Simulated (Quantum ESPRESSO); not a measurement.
# Bands by layer and vacuum level of the (100) face of LiPb (slab Li4Pb3), part 5 of 10

How far below the vacuum do the levels of the (100) face of LiPb (slab Li4Pb3) lie, and where along the normal do they sit?

Quantum ESPRESSO 7.5; DFT, PBEsol, plane waves, ultrasoft GBRV pseudopotentials, scalar-relativistic (the session's first sound run).

So far, work function, upper face (eV): step 5 (planar potential and vacuum level) 2.84.

## Step 6: Projected DOS and spectra (continued)

Maxima picked by a test of local sharpness, so broad peaks and shoulders can be missing; peaks within 0.45 eV of a curve's cut are left out. Valence peaks, by row:

| photon energy (eV) | binding energy (eV) | height (% of the maximum within 13 eV) | main shell | its share (%) |
| --- | --- | --- | --- | --- |
| 21.2 | 9.447 | 15.43 | Pb 6s | 41.57 |
| 21.2 | 8.997 | 20.53 | Pb 6s | 50.63 |
| 21.2 | 8.697 | 20.53 | Pb 6s | 54.74 |
| 21.2 | 8.247 | 20.22 | Pb 6s | 60.46 |
| 21.2 | 7.597 | 17.03 | Pb 6s | 67.43 |
| 21.2 | 2.947 | 73.57 | Pb 6p | 89.55 |
| 21.2 | 2.647 | 76.97 | Pb 6p | 91.16 |
| 21.2 | 2.097 | 100 | Pb 6p | 90.93 |
| 21.2 | 0.8472 | 84.75 | Pb 6p | 89.8 |
| 21.2 | 0.3972 | 77.46 | Pb 6p | 87.56 |
| 60 | 16.6 | 70506 | Pb 5d | 99.99 |
| 60 | 9.447 | 27.81 | Li 2s | 44.66 |
| 60 | 8.997 | 36.15 | Pb 5d | 41.14 |
| 60 | 2.997 | 76.01 | Pb 6p | 66.08 |
| 60 | 2.647 | 76.34 | Pb 6p | 69.81 |
| 60 | 2.047 | 98.72 | Pb 6p | 68.22 |
| 60 | 1.747 | 100 | Pb 6p | 65.74 |
| 60 | 0.8472 | 85.67 | Pb 6p | 68.45 |
| 60 | 0.3472 | 84.01 | Pb 6p | 62.4 |
| 1487 | 16.6 | 25042 | Pb 5d | 99.99 |
| 1487 | 8.647 | 94.57 | Pb 6s | 90.13 |
| 1487 | 8.247 | 100 | Pb 6s | 91.34 |
| 1487 | 7.597 | 93.41 | Pb 6s | 93.03 |
| 1487 | 2.947 | 60.09 | Pb 6p | 90.61 |
| 1487 | 2.647 | 64.77 | Pb 6p | 89.78 |
| 1487 | 2.097 | 89.21 | Pb 6p | 84.68 |
| 1487 | 0.8472 | 87.82 | Pb 6p | 71.52 |
| 1487 | 0.3972 | 77.1 | Pb 6p | 72.31 |
| 5415 | 16.6 | 12517 | Pb 5d | 99.98 |
| 5415 | 8.647 | 94.15 | Pb 6s | 92.94 |
| 5415 | 8.247 | 100 | Pb 6s | 93.61 |
| 5415 | 7.597 | 94.42 | Pb 6s | 94.63 |
| 5415 | 2.947 | 59.31 | Pb 6p | 93.01 |
| 5415 | 2.647 | 63.98 | Pb 6p | 92.16 |
| 5415 | 2.097 | 88.34 | Pb 6p | 86.76 |
| 5415 | 0.8472 | 87.25 | Pb 6p | 72.91 |
| 5415 | 0.3972 | 76.19 | Pb 6p | 74.02 |

Window up to 3.4 eV. Shell moments, by row:

| element | shell | occupied states an atom | centre of occupied part (eV) | rms width of occupied part (eV) | centre up to the window's top (eV) | rms width up to the window's top (eV) |
| --- | --- | --- | --- | --- | --- | --- |
| Li | 2s | 0.2925 | -4.622 | 3.943 | -0.9036 | 4.357 |
| Li | 2p | 0.9831 | -4.708 | 3.894 | -1.046 | 4.387 |
| Pb | 5d | 9.972 | -16.58 | 0.5011 | -16.56 | 0.7984 |
| Pb | 6s | 1.418 | -7.367 | 2.538 | -6.104 | 3.905 |
| Pb | 6p | 2.227 | -2.139 | 1.882 | -0.6105 | 2.483 |

Recipe: projected DOS times atomic cross section and asymmetry factor (linear light, 0° from the polarisation), occupied states only, Fermi edge at 300 K, a Lorentzian width of 0.05 eV growing by 0 eV per eV of binding energy, and a resolution of 0.2 eV. Each atom is damped by exp[−depth/(λ cos θ)], θ = 60° from the normal, λ from the universal curve. Curves are cut 10 eV under the photon energy, above any shell that the free atom's threshold puts out of reach, or at the lower edge of the window: 11.2 eV at 21.2 eV, 18.7 eV at 60 eV, 18.7 eV at 1486.7 eV and 18.7 eV at 5414.7 eV. Matrix elements of the solid and inelastic losses aren't modelled, nor non-dipole terms, which matter above 3 keV.

How the area divides among the shells (%):

| shell | 21.2 eV | 60 eV | 1486.7 eV | 5414.7 eV |
| --- | --- | --- | --- | --- |
| Li 2s | 7.5 | 0.2 | 0.0 | 0.0 |
| Li 2p | 3.3 | 0.0 | 0.0 | 0.0 |
| Pb 5d | 0.0 | 99.0 | 95.9 | 92.0 |
| Pb 6s | 10.6 | 0.1 | 2.2 | 4.4 |
| Pb 6p | 78.6 | 0.6 | 1.8 | 3.5 |

Cross sections used, in Mb an electron:

| shell | 21.2 eV | 60 eV | 1486.7 eV | 5414.7 eV |
| --- | --- | --- | --- | --- |
| Li 2s | 0.47 | 0.060 | 1.1e-5 | 1.7e-7 |
| Li 2p | 0.075 | 0.0036 | 3.3e-8 | 1.5e-10 |
| Pb 5d | - | 2.6 | 0.0037 | 2.0e-4 |
| Pb 6s | 0.31 | 0.020 | 4.9e-4 | 5.5e-5 |
| Pb 6p | 0.99 | 0.053 | 2.8e-4 | 3.0e-5 |

At the Fermi level the DOS is 2.56 states/eV a cell, and on the broadened curves Pb 6p holds 55 % of the total there.

## Step 7: Bands by layer

The bands are solved at chosen points on the fixed potential, and their plane-wave coefficients give each state's share by layer.

Input file bands.in:

```
&control
  calculation = 'bands'
  prefix = 'pes'
  outdir = './tmp'
  pseudo_dir = './pp'
  verbosity = 'high'
/
&system
  ibrav = 0
  nat = 7
  ntyp = 2
  ecutwfc = 40.0
  ecutrho = 200.0
  occupations = 'smearing'
  nbnd = 37
  smearing = 'fd'
  degauss = 0.00367
/
&electrons
  conv_thr = 4.2e-08
  mixing_beta = 0.3
  electron_maxstep = 120
  mixing_mode = 'local-TF'
  diago_full_acc = .true.
/
ATOMIC_SPECIES
Li 6.9400 li_pbesol_v1.4.uspp.F.UPF
Pb 207.2000 pb_pbesol_v1.uspp.F.UPF
CELL_PARAMETERS angstrom
 3.541842850 0.000000000 0.000000000
 0.000000000 3.541842850 0.000000000
 0.000000000 0.000000000 23.625529810
ATOMIC_POSITIONS crystal
Li 0.500000000 0.500000000 0.711493410
Pb 1.000000000 1.000000000 0.647593950
Li 0.500000000 0.500000000 0.574957960
Pb 1.000000000 1.000000000 0.500000000
Li 0.500000000 0.500000000 0.425042040
Pb 1.000000000 1.000000000 0.352406050
Li 0.500000000 0.500000000 0.288506590
K_POINTS crystal
48
 0.50000000 0.50000000 0.00000000 1
 0.47500000 0.47500000 0.00000000 1
 0.45000000 0.45000000 0.00000000 1
 0.42500000 0.42500000 0.00000000 1
 0.40000000 0.40000000 0.00000000 1
 0.37500000 0.37500000 0.00000000 1
 ! [... 40 more points ...]
 0.50000000 0.42857143 0.00000000 1
 0.50000000 0.46428571 0.00000000 1
```

Started as:

```sh
$ OMP_NUM_THREADS=1 mpirun -n 4 pw.x -nk 4 -in bands.in > bands.out
```

What it wrote:

```text
[banner, memory and clock lines left out]
Program PWSCF v.7.5 starts

          URL

     Atomic positions and unit cell read from directory:
     ./tmp/pes.save/

     Message from routine setup:
     using ibrav=0 with symmetry is DISCOURAGED, use correct ibrav instead

     G-vector sticks info

     bravais-lattice index     =            0
     lattice parameter (alat)  =       6.6931  a.u.
     unit-cell volume          =    2000.0310 (a.u.)^3
     number of atoms/cell      =            7
     number of atomic types    =            2
     number of electrons       =        54.00
     number of Kohn-Sham states=           37
     kinetic-energy cutoff     =      40.0000  Ry
     charge density cutoff     =     200.0000  Ry
     Exchange-correlation= SLA  PW   PSX  PSC
                           (   1   4  10   8   0   0   0)

     celldm(1)=   6.693113  celldm(2)=   0.000000  celldm(3)=   0.000000
     celldm(4)=   0.000000  celldm(5)=   0.000000  celldm(6)=   0.000000

     crystal axes: (cart. coord. in units of alat)
               a(1) = (   1.000000   0.000000   0.000000 )
               a(2) = (   0.000000   1.000000   0.000000 )
               a(3) = (   0.000000   0.000000   6.670406 )

     reciprocal axes: (cart. coord. in units 2 pi/alat)
               b(1) = (  1.000000  0.000000  0.000000 )
               b(2) = (  0.000000  1.000000  0.000000 )
               b(3) = (  0.000000  0.000000  0.149916 )

     PseudoPot. # 1 for Li read from file:
     ./pp/li_pbesol_v1.4.uspp.F.UPF
     Pseudo is Ultrasoft, Zval =  3.0
     Generated by new atomic code, or converted to UPF format
     Using radial grid of  751 points,  5 beta functions with:
                l(1) =   0
                l(2) =   0
                l(3) =   0
                l(4) =   1
                l(5) =   1
     Q(r) pseudized with 10 coefficients,  rinner =    1.150   1.150   1.150

     PseudoPot. # 2 for Pb read from file:
     ./pp/pb_pbesol_v1.uspp.F.UPF
     Pseudo is Ultrasoft + core correction, Zval = 14.0
     Generated by new atomic code, or converted to UPF format
     Using radial grid of  899 points,  6 beta functions with:
                l(1) =   0
                l(2) =   0
                l(3) =   1
                l(4) =   1
                l(5) =   2
                l(6) =   2
     Q(r) pseudized with  6 coefficients,  rinner =    1.000   1.000   1.000
                                                       1.000   1.000

     atomic species   valence    mass     pseudopotential
     Li                3.00     6.94000     Li( 1.00)
     Pb               14.00   207.20000     Pb( 1.00)

     16 Sym. Ops., with inversion, found

                                    s                        frac. trans.

      isym =  1     identity

 cryst.   s( 1) = (     1          0          0      )
                  (     0          1          0      )
                  (     0          0          1      )

 cart.    s( 1) = (  1.0000000  0.0000000  0.0000000 )
                  (  0.0000000  1.0000000  0.0000000 )
                  (  0.0000000  0.0000000  1.0000000 )

      isym =  2     180 deg rotation - cart. axis [0,0,1]

 cryst.   s( 2) = (    -1          0          0      )
                  (     0         -1          0      )
                  (     0          0          1      )

 cart.    s( 2) = ( -1.0000000  0.0000000  0.0000000 )
                  (  0.0000000 -1.0000000  0.0000000 )
                  (  0.0000000  0.0000000  1.0000000 )

      isym =  3     180 deg rotation - cart. axis [0,1,0]

 cryst.   s( 3) = (    -1          0          0      )
                  (     0          1          0      )
                  (     0          0         -1      )

 cart.    s( 3) = ( -1.0000000  0.0000000  0.0000000 )
                  (  0.0000000  1.0000000  0.0000000 )
                  (  0.0000000  0.0000000 -1.0000000 )

      isym =  4     180 deg rotation - cart. axis [1,0,0]

 cryst.   s( 4) = (     1          0          0      )
                  (     0         -1          0      )
                  (     0          0         -1      )

 cart.    s( 4) = (  1.0000000  0.0000000  0.0000000 )
                  (  0.0000000 -1.0000000  0.0000000 )
                  (  0.0000000  0.0000000 -1.0000000 )

      isym =  5     180 deg rotation - cart. axis [1,1,0]

 cryst.   s( 5) = (     0          1          0      )
[...]
cart.    s( 5) = (  0.0000000  1.0000000  0.0000000 )
[...]
isym =  6     180 deg rotation - cart. axis [1,-1,0]

 cryst.   s( 6) = (     0         -1          0      )
[...]
cart.    s( 6) = (  0.0000000 -1.0000000  0.0000000 )
[...]
isym =  7      90 deg rotation - cart. axis [0,0,-1]

 cryst.   s( 7) = (     0         -1          0      )
[...]
cart.    s( 7) = (  0.0000000  1.0000000  0.0000000 )
[...]
isym =  8      90 deg rotation - cart. axis [0,0,1]

 cryst.   s( 8) = (     0          1          0      )
[...]
cart.    s( 8) = (  0.0000000 -1.0000000  0.0000000 )
[...]
isym =  9     inversion

 cryst.   s( 9) = (    -1          0          0      )
[...]
cart.    s( 9) = ( -1.0000000  0.0000000  0.0000000 )
[...]
isym = 10     inv. 180 deg rotation - cart. axis [0,0,1]

 cryst.   s(10) = (     1          0          0      )
[...]
cart.    s(10) = (  1.0000000  0.0000000  0.0000000 )
[...]
isym = 11     inv. 180 deg rotation - cart. axis [0,1,0]

 cryst.   s(11) = (     1          0          0      )
[...]
cart.    s(11) = (  1.0000000  0.0000000  0.0000000 )
[...]
isym = 12     inv. 180 deg rotation - cart. axis [1,0,0]

 cryst.   s(12) = (    -1          0          0      )
[...]
cart.    s(12) = ( -1.0000000  0.0000000  0.0000000 )
[...]
isym = 13     inv. 180 deg rotation - cart. axis [1,1,0]

 cryst.   s(13) = (     0         -1          0      )
[...]
cart.    s(13) = (  0.0000000 -1.0000000  0.0000000 )
[...]
isym = 14     inv. 180 deg rotation - cart. axis [1,-1,0]

 cryst.   s(14) = (     0          1          0      )
[...]
cart.    s(14) = (  0.0000000  1.0000000  0.0000000 )
[...]
isym = 15     inv.  90 deg rotation - cart. axis [0,0,-1]

 cryst.   s(15) = (     0          1          0      )
                  (    -1          0          0      )
                  (     0          0         -1      )

[...]
cryst. coord.
[...]
k(   41) = (   0.5000000   0.2142857   0.0000000), wk =   0.0416667
        k(   42) = (   0.5000000   0.2500000   0.0000000), wk =   0.0416667
        k(   43) = (   0.5000000   0.2857143   0.0000000), wk =   0.0416667
        k(   44) = (   0.5000000   0.3214286   0.0000000), wk =   0.0416667
        k(   45) = (   0.5000000   0.3571429   0.0000000), wk =   0.0416667
        k(   46) = (   0.5000000   0.3928571   0.0000000), wk =   0.0416667
        k(   47) = (   0.5000000   0.4285714   0.0000000), wk =   0.0416667
        k(   48) = (   0.5000000   0.4642857   0.0000000), wk =   0.0416667

     Dense  grid:    95453 G-vectors     FFT dimensions: (  32,  32, 216)

     Smooth grid:    68419 G-vectors     FFT dimensions: (  27,  27, 180)

     Dynamical RAM for                 wfc:       4.82 MB

     Dynamical RAM for     wfc (w. buffer):       4.82 MB

     Dynamical RAM for           str. fact:       2.91 MB

     Dynamical RAM for           local pot:       0.00 MB

     Dynamical RAM for          nlocal pot:      11.73 MB

     Dynamical RAM for                qrad:       2.27 MB

     Dynamical RAM for          rho,v,vnew:       9.43 MB

     Dynamical RAM for           G-vectors:       5.98 MB

     Dynamical RAM for          h,s,v(r/c):       0.25 MB

     Dynamical RAM for          <psi|beta>:       0.05 MB

     Dynamical RAM for                 psi:       9.65 MB

     Dynamical RAM for                hpsi:       9.65 MB

     Dynamical RAM for                spsi:       9.65 MB

     Dynamical RAM for      wfcinit/wfcrot:       9.68 MB

     Dynamical RAM for           addusdens:      70.28 MB

     Check: negative core charge=   -0.000007

     The potential is recalculated from file :
     ./tmp/pes.save/charge-density

     negative rho (up, down):  4.908E-02 0.000E+00
     Starting wfcs are   47 randomized atomic wfcs

     Band Structure Calculation
     Davidson diagonalization with overlap

     Computing kpt #:     1  of    12 on this pool

     Computing kpt #:     2  of    12 on this pool

     Computing kpt #:     3  of    12 on this pool
     c_bands:  2 eigenvalues not converged

     Computing kpt #:     4  of    12 on this pool

     Computing kpt #:     5  of    12 on this pool
     c_bands:  2 eigenvalues not converged

     Computing kpt #:     6  of    12 on this pool
     c_bands:  2 eigenvalues not converged

     Computing kpt #:     7  of    12 on this pool

     Computing kpt #:     8  of    12 on this pool
     c_bands:  1 eigenvalues not converged

     Computing kpt #:     9  of    12 on this pool
     c_bands:  2 eigenvalues not converged

     Computing kpt #:    10  of    12 on this pool
     c_bands:  1 eigenvalues not converged

     Computing kpt #:    11  of    12 on this pool

     Computing kpt #:    12  of    12 on this pool
     c_bands:  3 eigenvalues not converged

     ethr =  7.78E-11,  avg # of iterations =117.2

     End of band structure calculation

          k = 0.5000 0.5000 0.0000 (  8580 PWs)   bands (ev):

   -44.1051 -44.1051 -43.4784 -43.4778 -14.2950 -14.2631 -14.2631 -14.2397
   -14.2394 -14.1899 -14.1486 -14.1486 -14.1337 -14.1337 -14.0116 -13.9989
   -13.9530 -13.9242 -13.9242  -4.7083  -4.1760  -3.5467  -0.1662  -0.1662
     0.3615   0.3615   1.2903   1.2903   2.5089   4.3178   4.7315   4.7885
     4.9261   5.1723   5.1723   6.2138   6.2138

          k = 0.4750 0.4750 0.0000 (  8606 PWs)   bands (ev):

   -44.1051 -44.1051 -43.4784 -43.4778 -14.2938 -14.2626 -14.2626 -14.2384
   -14.2382 -14.1906 -14.1481 -14.1481 -14.1332 -14.1332 -14.0123 -14.0013
   -13.9539 -13.9267 -13.9267  -4.7456  -4.2136  -3.5819  -0.1477  -0.1323
     0.3801   0.3911   1.3034   1.3092   2.4463   4.2346   4.7722   4.8296
     4.9777   5.1851   5.2315   6.2278   6.2846

          k = 0.4500 0.4500 0.0000 (  8582 PWs)   bands (ev):

   -44.1052 -44.1052 -43.4785 -43.4779 -14.2902 -14.2611 -14.2610 -14.2347
   -14.2345 -14.1926 -14.1467 -14.1467 -14.1319 -14.1319 -14.0146 -14.0085
   -13.9563 -13.9340 -13.9339  -4.8530  -4.3221  -3.6837  -0.0924  -0.0351
     0.4356   0.4762   1.3429   1.3658   2.2771   4.0118   4.8935   4.9440
     5.1463   5.2237   5.3785   6.2700   6.4325

          k = 0.4250 0.4250 0.0000 (  8560 PWs)   bands (ev):

   -44.1052 -44.1052 -43.4786 -43.4780 -14.2843 -14.2586 -14.2584 -14.2287
   -14.2285 -14.1959 -14.1443 -14.1442 -14.1298 -14.1296 -14.0202 -14.0183
   -13.9604 -13.9459 -13.9458  -5.0184  -4.4894  -3.8427  -0.0007   0.1145
     0.5279   0.6076   1.4096   1.4597   2.0390   3.7117   5.0806   5.0914
     5.2879   5.4287   5.5384   6.3059   6.3403

          k = 0.4000 0.4000 0.0000 (  8550 PWs)   bands (ev):

[...]
5.3779   5.7320   5.7932   6.3672   6.4387

          k = 0.3750 0.3750 0.0000 (  8538 PWs)   bands (ev):

[...]
5.6320   6.0641   6.1310   6.5560   6.5651

          k = 0.3500 0.3500 0.0000 (  8538 PWs)   bands (ev):

[...]
5.7217   6.3624   6.4371   6.7195   6.7196

          k = 0.3250 0.3250 0.0000 (  8536 PWs)   bands (ev):

[...]
5.8036   6.4479   6.7512   6.9018   7.1028

          k = 0.3000 0.3000 0.0000 (  8540 PWs)   bands (ev):

[...]
5.9976   6.2346   7.0358   7.1118   7.4066

          k = 0.2750 0.2750 0.0000 (  8528 PWs)   bands (ev):

[...]
5.9808   6.2180   6.8083   7.3492   7.6746

          k = 0.2500 0.2500 0.0000 (  8510 PWs)   bands (ev):

[...]
5.7243   6.4647   6.5241   7.5498   7.6137

          k = 0.2250 0.2250 0.0000 (  8539 PWs)   bands (ev):

[...]
5.4789   6.2563   6.7378   7.3383   7.9046

          k = 0.2000 0.2000 0.0000 (  8549 PWs)   bands (ev):

[...]
5.2517   6.0129   7.0373   7.1196   8.0658

          k = 0.1750 0.1750 0.0000 (  8551 PWs)   bands (ev):

[...]
5.0467   5.7965   6.9151   7.3631   7.8941

          k = 0.1500 0.1500 0.0000 (  8547 PWs)   bands (ev):

[...]
4.8669   5.6081   6.7324   7.7147   7.7329

          k = 0.1250 0.1250 0.0000 (  8557 PWs)   bands (ev):

[...]
4.9874   5.4482   6.5750   7.5916   8.0914

[...]
k = 0.5000 0.2143 0.0000 (  8530 PWs)   bands (ev):

[...]
5.0617   5.9941   6.8601   6.9358   7.3752

          k = 0.5000 0.2500 0.0000 (  8530 PWs)   bands (ev):

[...]
5.1573   5.9778   6.4544   7.0838   7.0853

          k = 0.5000 0.2857 0.0000 (  8542 PWs)   bands (ev):

[...]
5.2477   5.8634   6.0616   6.9041   6.9315

          k = 0.5000 0.3214 0.0000 (  8554 PWs)   bands (ev):

[...]
5.4442   5.6475   5.7073   6.5647   6.9366

          k = 0.5000 0.3571 0.0000 (  8578 PWs)   bands (ev):

[...]
5.3944   5.4299   5.6341   6.3071   6.5490

          k = 0.5000 0.3929 0.0000 (  8582 PWs)   bands (ev):

[...]
5.1724   5.2659   5.6669   6.1877   6.3533

          k = 0.5000 0.4286 0.0000 (  8578 PWs)   bands (ev):

   -44.1052 -44.1052 -43.4785 -43.4779 -14.2901 -14.2635 -14.2585 -14.2346
   -14.2344 -14.1928 -14.1490 -14.1442 -14.1341 -14.1296 -14.0149 -14.0087
   -13.9571 -13.9338 -13.9331  -4.8518  -4.3207  -3.6820  -0.2494   0.1247
     0.2619   0.6527   1.1418   1.5693   2.2769   4.0338   4.8931   4.9504
     5.1035   5.1453   5.4604   6.1769   6.4751

          k = 0.5000 0.4643 0.0000 (  8608 PWs)   bands (ev):

   -44.1051 -44.1051 -43.4784 -43.4778 -14.2937 -14.2632 -14.2619 -14.2384
   -14.2382 -14.1906 -14.1487 -14.1475 -14.1338 -14.1327 -14.0124 -14.0014
   -13.9539 -13.9267 -13.9266  -4.7461  -4.2141  -3.5823  -0.1876  -0.0914
     0.3357   0.4364   1.2512   1.3621   2.4454   4.2359   4.7727   4.8306
     4.9744   5.1650   5.2531   6.2010   6.3161

     XML data file, pseudopotentials, collected wavefunctions

                                        0.00s GPU  (    1459 calls)
```

Elapsed: 2.1 min, on 4 MPI ranks of Intel Xeon Platinum 8488C (Sapphire Rapids), shared host; 8.5 min of CPU time.

A(k,E), total over k along the path and E. Zero: Fermi level.

Values in eV⁻¹, 12 rows by 16 columns, each cell a mean:
```
4.7 3.1 0.9 1.0 1.5 3.4 4.4 3.9 2.2 1.2 1.6 1.1 2.5 3.3 3.8 4.7
1.5 0.3 0.9 0.7 2.6 3.9 1.9 2.3 1.3 1.0 1.0 2.1 2.1 0.9 0.4 1.5
0.2 0.9 0.3 2.2 3.4 1.6 1.1 1.7 1.3 0.8 0.7 0.1 0.2 1.3 0.9 0.2
1.1 0.6 2.4 3.3 2.3 1.0 0.8 1.0 2.3 0.5 0.1 0.3 0.8 1.8 1.4 1.1
2.0 2.9 3.5 2.8 0.4 0.2 0.3 0.2 0.9 1.5 1.0 0.9 0.4 0.7 2.2 2.0
2.2 3.2 2.4 0.6 0.8 1.0 1.0 1.0 1.1 1.9 0.8 0.9 1.1 1.2 2.0 2.3
2.1 0.9 0.1 0.6 1.0 0.4 0.2 0.3 0.8 1.7 2.2 1.3 1.4 1.7 1.8 2.0
0.1 0.1 0.0 0.0 0.1 0.7 1.0 0.9 0.3 0.1 1.3 2.0 1.8 0.9 0.2 0.1
0.1 0.0 0.0 0.0 0.0 0.0 0.0 0.0 0.0 0.0 0.1 0.1 0.1 0.1 0.0 0.1
0.3 0.1 0.0 0.0 0.0 0.0 0.0 0.0 0.0 0.0 0.0 0.0 0.0 0.0 0.1 0.3
1.8 1.0 0.1 0.0 0.0 0.0 0.0 0.0 0.0 0.0 0.0 0.0 0.0 0.3 1.1 1.8
1.2 1.7 1.2 0.1 0.0 0.0 0.0 0.0 0.0 0.0 0.4 0.9 1.0 1.4 1.6 1.2
```
Columns: k along the path (Å⁻¹) from 0 to 3.03; rows upwards: E (eV) from -7.7 to 3.07.

(Continued in part 6 of 10.)

[Logs are printed without paths, hosts, clocks, repeated set-up lines and the standing remarks that a program may print on its own settings, such as how far it seeks lower states.]

[Hosts, paths, dates, database ids (printed as entryN), source tags and the programs' standing remarks are cut or masked in the printed files.]

[Maps of the electrostatic potential energy from the unnamed code leave out the sawtooth potential of an applied field or a dipole correction, so their vacuum need not be flat; work functions include it.]
